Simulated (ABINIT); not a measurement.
# CaO (Fm-3m): G0W0 in ABINIT against the bands in the screening, part 2 of 2

How does the gap of CaO (Fm-3m) converge in the bands in the screening?

ABINIT 10.8.3; PBE and many-body steps on it, plane waves. Known limits of the many-body steps: not at the basis limit; coarse k mesh.

So far. Step 2 (Screening, 4×4×4 mesh, 16 bands, screening to 130.6 eV): Local fields lower ε∞ by 7 %. On a Γ-centred mesh this coarse the value itself is usually too large, while a short band sum pulls it down. Step 3 (16 bands): The gap on the mesh goes from 3.66 eV to 6.12 eV, a correction of +2.46 eV.

### 5. 28 bands

This step: G0W0 on PBE, plane waves, norm-conserving pseudopotentials.

Contents of run.abi:

```
acell 3*1.0 Angstrom
rprim 
  -0.000000000000 2.403555696000 2.403555696000
  2.403555696000 -0.000000000000 2.403555696000
  2.403555696000 2.403555696000 -0.000000000000
ntypat 2
znucl 20 8
natom 2
typat 1 2
xred 
  0.000000000000 0.000000000000 0.000000000000
  0.500000000000 0.500000000000 0.500000000000
pp_dirpath "pseudos"
pseudos "Ca.upf, O.upf"
ecut 36
ngkpt 4 4 4
nshiftk 1
shiftk 0 0 0
kptopt 1
chksymbreak 0
istwfk *1
occopt 1
irdwfk 1
optdriver 4
nband 28
gwcalctyp 0
ecutsigx 36
symsigma 1
nkptgw 2
kptgw 
  0.0000000000 0.0000000000 0.0000000000
  0.5000000000 0.5000000000 0.0000000000
bdgw 
  6 12
  7 10
ecuteps 4.8
irdscr 1
ppmodel 1
indata_prefix "in"
outdata_prefix "out"
tmpdata_prefix "tmp"
```

Command:

```console
> OMP_NUM_THREADS=1 mpirun -n 4 abinit run.abi > log
```

What it wrote:

```text
.Version 10.8.3 of ABINIT. v10.8.2 released Aug 2026.

 Symmetries : space group Fm -3 m (#225); Bravais cF (face-center cubic)
[... echo of the input left out ...]
== DATASET  1 ==================================================================
-   mpi_nproc: 4, omp_nthreads: 1 (-1 if OMP is not activated)

--- !DatasetInfo
iteration_state: {dtset: 1, }
dimensions: {natom: 2, nkpt: 8, mband: 28, nsppol: 1, nspinor: 1, nspden: 1, mpw: 1964, }
cutoff_energies: {ecut:  36.0, pawecutdg:  -1.0, }
electrons: {nelect:   1.60000000E+01, charge:   0.00000000E+00, occopt:   1.00000000E+00, tsmear:   1.00000000E-02, }

 SIGMA: Calculation of the GW corrections

 Based on a program developped by R.W. Godby, V. Olevano, G. Onida, and L. Reining.
 Incorporated in ABINIT by V. Olevano, G.-M. Rignanese, and M. Torrent.
.Using double precision arithmetic ; gwpc =  8

[... cell and pseudopotentials left out ...]
--------------------------------------------------------------------------------

 ==== K-mesh for the wavefunctions ====
 Number of points in the irreducible wedge :     8
[... list of points left out ...]
 Together with 48 symmetry operations and time-reversal symmetry
 yields    64 points in the full Brillouin Zone.

 ==== Q-mesh for screening function ====
 Number of points in the irreducible wedge :     8
[... list of points left out ...]
 Together with 48 symmetry operations and time-reversal symmetry
 yields    64 points in the full Brillouin Zone.

 vcoul_init : cutoff-mode = AUXILIARY_FUNCTION
 q-points for optical limit:   1
     1)      0.000010    0.000020    0.000030
 setmesh: FFT mesh size selected  =    36x   36x   36
          total number of points  =        46656

 Number of electrons calculated from density =   16.0000; Expected =   16.0000
[...]
number of omega for Sigma on real axis              0
 max omega for Sigma on real axis  [eV]           0.00
 zcut for avoiding poles [eV]                     0.10

 EPSILON^-1 parameters (SCR file):
 dimension of the eps^-1 matrix on file            113
 dimension of the eps^-1 matrix used               113
 number of plane-waves for wavefunctions          1917
 number of bands                                    28
 number of q-points in IBZ                           8
 number of frequencies                               2
 number of real frequencies                          1
 number of imag frequencies                          1

 matrix elements of self-energy operator (all in [eV])

 Perturbative Calculation

--- !SelfEnergy_ee
iteration_state: {dtset: 1, }
kpoint     : [   0.000,    0.000,    0.000, ]
spin       : 1
KS_gap     :    4.745
QP_gap     :    6.085
Delta_QP_KS:    1.341
data: !SigmaeeData |
     Band     E0 <VxcDFT>   SigX SigC(E0)      Z dSigC/dE  Sig(E)    E-E0       E
        6   5.095 -19.399 -24.614   4.769   0.791  -0.265 -19.752  -0.353   4.742
        7   5.095 -19.399 -24.614   4.769   0.791  -0.265 -19.752  -0.353   4.742
        8   5.095 -19.399 -24.614   4.769   0.791  -0.265 -19.752  -0.353   4.742
[...]
--- !SelfEnergy_ee
iteration_state: {dtset: 1, }
kpoint     : [   0.500,    0.500,    0.000, ]
spin       : 1
KS_gap     :    4.035
QP_gap     :    6.308
Delta_QP_KS:    2.272
data: !SigmaeeData |
     Band     E0 <VxcDFT>   SigX SigC(E0)      Z dSigC/dE  Sig(E)    E-E0       E
[...]
9   8.757 -11.435  -5.853  -3.487   0.853  -0.173  -9.648   1.787  10.544
       10  13.145 -16.134  -8.827  -3.833   0.836  -0.196 -13.230   2.904  16.050

== END DATASET(S) ==============================================================
================================================================================

 -outvars: echo values of variables after computation  --------
           etotal      0.0000000000E+00
            nband          28
             nkpt           8
          spgroup         225
 [... the other variables as echoed above ...]

 Calculation completed.
```

Run time: 2.7 s. Hardware: 4 MPI ranks of Arm Neoverse V2, shared host; peak memory 0.13 GiB.

Numbers from this step:

* G0W0 gap on the points computed: 5.802 eV
* starting gap on the mesh: 3.662 eV
* k of the valence top: 0, 0, 0
* k of the conduction bottom: 0.5, 0.5, 0
* Z at the valence top: 0.791
* Z at the conduction bottom: 0.853
* least direct G0W0 gap on the computed points: 6.085 eV

Against the run before, the gap moves by −0.315 eV.

### 6. Screening, 4×4×4 mesh, 56 bands, screening to 130.6 eV

This step: RPA screening on PBE, plane waves, norm-conserving pseudopotentials.

run.abi: that of step 5 with these lines changed.

```diff
@@ -23,17 +23,8 @@
 irdwfk 1
-optdriver 4
-nband 28
-gwcalctyp 0
-ecutsigx 36
-symsigma 1
-nkptgw 2
-kptgw 
-  0.0000000000 0.0000000000 0.0000000000
-  0.5000000000 0.5000000000 0.0000000000
-bdgw 
-  6 12
-  7 10
+optdriver 3
+nband 56
 ecuteps 4.8
-irdscr 1
-ppmodel 1
+inclvkb 2
+awtr 1
+symchi 1
 indata_prefix "in"
```

What it wrote:

```text
.Version 10.8.3 of ABINIT. v10.8.2 released Aug 2026.

 Symmetries : space group Fm -3 m (#225); Bravais cF (face-center cubic)
[... echo of the input left out ...]
== DATASET  1 ==================================================================
-   mpi_nproc: 4, omp_nthreads: 1 (-1 if OMP is not activated)

--- !DatasetInfo
iteration_state: {dtset: 1, }
dimensions: {natom: 2, nkpt: 8, mband: 56, nsppol: 1, nspinor: 1, nspden: 1, mpw: 1964, }
cutoff_energies: {ecut:  36.0, pawecutdg:  -1.0, }
[...]
--------------------------------------------------------------------------------
[... chi0 elements left out ...]
 For q-point:  0.000010 0.000020 0.000030
  dielectric constant =   3.6709
  dielectric constant without local fields =   4.0237

  Average fulfillment of the sum rule on Im[epsilon] for q-point    1 :     58.61  [%]
[... wings left out ...]
  q-point number  2        q = ( 0.250000, 0.000000, 0.000000) [r.l.u.]
--------------------------------------------------------------------------------
[... chi0 elements left out ...]
  Average fulfillment of the sum rule on Im[epsilon] for q-point    2 :     72.58  [%]

 [... 6 further q-points ...]
```

It took 5.9 s on 4 MPI ranks; peak memory 0.45 GiB; 23 s of CPU time.

This step gave:

| Property | Result |
| --- | --- |
| ε∞ with local fields, on this mesh, along the program's q direction | 3.671 |
| the same without local fields | 4.024 |
| plasma frequency | 28.19 eV |
| plane waves in the screening matrix | 113 |

### 7. 56 bands

This step: G0W0 on PBE, plane waves, norm-conserving pseudopotentials.

run.abi: that of step 6 with these lines changed.

```diff
@@ -23,8 +23,17 @@
 irdwfk 1
-optdriver 3
-nband 56
+optdriver 4
+nband 28
+gwcalctyp 0
+ecutsigx 36
+symsigma 1
+nkptgw 2
+kptgw 
+  0.0000000000 0.0000000000 0.0000000000
+  0.5000000000 0.5000000000 0.0000000000
+bdgw 
+  6 12
+  7 10
 ecuteps 4.8
-inclvkb 2
-awtr 1
-symchi 1
+irdscr 1
+ppmodel 1
 indata_prefix "in"
```

What it wrote:

```text
.Version 10.8.3 of ABINIT. v10.8.2 released Aug 2026.

 Symmetries : space group Fm -3 m (#225); Bravais cF (face-center cubic)
[... echo of the input left out ...]
== DATASET  1 ==================================================================
-   mpi_nproc: 4, omp_nthreads: 1 (-1 if OMP is not activated)

--- !DatasetInfo
iteration_state: {dtset: 1, }
dimensions: {natom: 2, nkpt: 8, mband: 28, nsppol: 1, nspinor: 1, nspden: 1, mpw: 1964, }
cutoff_energies: {ecut:  36.0, pawecutdg:  -1.0, }
[...]
Band     E0 <VxcDFT>   SigX SigC(E0)      Z dSigC/dE  Sig(E)    E-E0       E
[...]
9   8.757 -11.435  -5.853  -3.612   0.854  -0.170  -9.751   1.683  10.440
       10  13.145 -16.134  -8.827  -3.956   0.842  -0.188 -13.313   2.821  15.966

== END DATASET(S) ==============================================================
================================================================================

 -outvars: echo values of variables after computation  --------
           etotal      0.0000000000E+00
            nband          28
             nkpt           8
          spgroup         225
 [... the other variables as echoed above ...]

 Calculation completed.
```

Run time: 2.7 s. Hardware: 4 MPI ranks; peak memory 0.13 GiB; 10 s of CPU time.

This step gave:

* G0W0 gap on the points computed: 5.641 eV
* starting gap on the mesh: 3.662 eV
* k of the valence top: 0, 0, 0
* k of the conduction bottom: 0.5, 0.5, 0
* least direct G0W0 gap on the computed points: 5.945 eV

Against the run before, the gap moves by −0.161 eV.

### 8. The runs together

Times are wall times on 4 MPI ranks of Arm Neoverse V2, shared host, good to a factor of about two. A run's time includes the screening step that it read.

```csv
run,mesh,bands,screening cutoff (eV),DFT gap (eV),gap on the mesh (eV),direct (eV),ε∞ used,time
16 bands,4×4×4,28,130.6,3.662,6.117,6.402,3.56,5.4 s
28 bands,4×4×4,28,130.6,3.662,5.802,6.085,3.65,6.4 s
56 bands,4×4×4,28,130.6,3.662,5.641,5.945,3.67,8.6 s
```

### 9. What came out

| Item | Value |
| --- | --- |
| 16 bands | 6.117 eV |
| 28 bands | 5.802 eV |
| 56 bands | 5.641 eV |
| known limits | not at the basis limit; coarse k mesh |

What this shows: The setting moved: bands in the screening. From 16 bands to 56 bands the gap moves by −0.48 eV. The last step still moves it by −0.161 eV. Bands and screening cutoff are coupled, so a series along one setting does not show full convergence. Bands and cutoff are finite, so the gap is not at the basis limit. The miss can reach some tenths of an eV and take either sign; the mesh is an error of its own. In the G0W0 runs levels were corrected at 2 k points alone, so a gap called «on the mesh» is the least over those, and an edge elsewhere would be missed. The 4×4×4 mesh is coarse for this cell, which bears on the long-range parts of exchange and screening.

[Paths, hosts, dates, memory and timing lines, banners, echoed tables and standing remarks are left out of the program output.]

[Logs are printed without paths, hosts, clocks, repeated set-up lines and the standing remarks that a program may print on its own settings, such as how far it seeks lower states.]

[Runs of the session that timed out or met a known fault of the program may be left out.]

[Hosts, paths, dates, database ids (printed as entryN), source tags and the programs' standing remarks are cut or masked in the printed files.]

[G0W0 gaps are taken among the corrected bands and points alone; a level outside them can change the order at an edge.]

[Where the unnamed code stands beside ABINIT at settings called matched, ABINIT's density can come from a denser mesh and the files from another edition; pairs whose starting gaps differed by over 0.03 eV were left out, so agreement reads better than it is.]
